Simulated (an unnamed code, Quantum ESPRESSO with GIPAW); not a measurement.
# From a field gradient to a quadrupolar line: 75As in LiAsF6

A plane-wave PAW calculation (PBEsol, the unnamed code) gives this electric field gradient, in 10²¹ V/m² and Cartesian axes, at one As site of LiAsF6 (atom 1; AsF6; site symmetry -3):

```
      0.0967        0.0000        0.0000
      0.0000        0.0967        0.0000
      0.0000        0.0000       -0.1934
```

75As has spin 3/2, Q = 0.311 barn and |γ|/2π = 7.3150 MHz/T. The cell is the R-3 form of a database entry, atoms relaxed, static and at 0 K. The PAW files were made for PBE.

**Task.** Find C_Q, η_Q and ν_Q, and the shift and width of the central transition under fast MAS at 9.4 T and 20 T.

1. The tensor is symmetric and traceless. Its eigenvalues, ordered by size, are V_xx = 0.0967, V_yy = 0.0967 and V_zz = -0.1934.

2. η_Q = (V_xx − V_yy)/V_zz = 0.000.

3. C_Q = eQV_zz/h. One unit of 10²¹ V/m² with one barn gives 24.18 MHz, so C_Q = 24.18 × 0.311 × −0.1934 = -1.454 MHz. A spectrum shows its size, not its sign.

4. ν_Q = 3C_Q/[2I(2I−1)] = 0.727 MHz in size, and P_Q = |C_Q|√(1 + η²/3) = 1.454 MHz.

5. The resonances lie at ν0 = 68.76 and 146.30 MHz, so ν_Q/ν0 is 0.011 at most and second order holds. The centre of gravity moves by δ_Q = −(3/40)(P_Q/ν0)² F × 10⁶ ppm, with F = [I(I+1) − 3/4]/[I²(2I−1)²] = 0.3333: -11.2 ppm at 9.4 T and -2.47 ppm at 20 T.

6. Summing the second-order term over orientations gives a full width of 24.0 ppm (1.6 kHz) and 5.29 ppm (0.77 kHz). In ppm both fall as 1/B²: (9.4/20)² = 0.221. The spinning rate must pass the static width for this shape to show cleanly.

Measured cost: 2.2 s on 4 threads of Arm Neoverse V1, shared host (unnamed code, SCF and fields at the nuclei, PBEsol, LiAsF6, 8 atoms, k-mesh 4×4×4, cutoff 420 eV).

[Banner, clock, file and message-heading lines were taken out of the pw.x and gipaw.x logs.]

[Logs are printed without paths, hosts, clocks, repeated set-up lines and the standing remarks that a program may print on its own settings, such as how far it seeks lower states.]

[Hosts, paths, dates, database ids (printed as entryN), source tags and the programs' standing remarks are cut or masked in the printed files.]

[This study's Quantum ESPRESSO runs used a patched development version (8.0dev).]
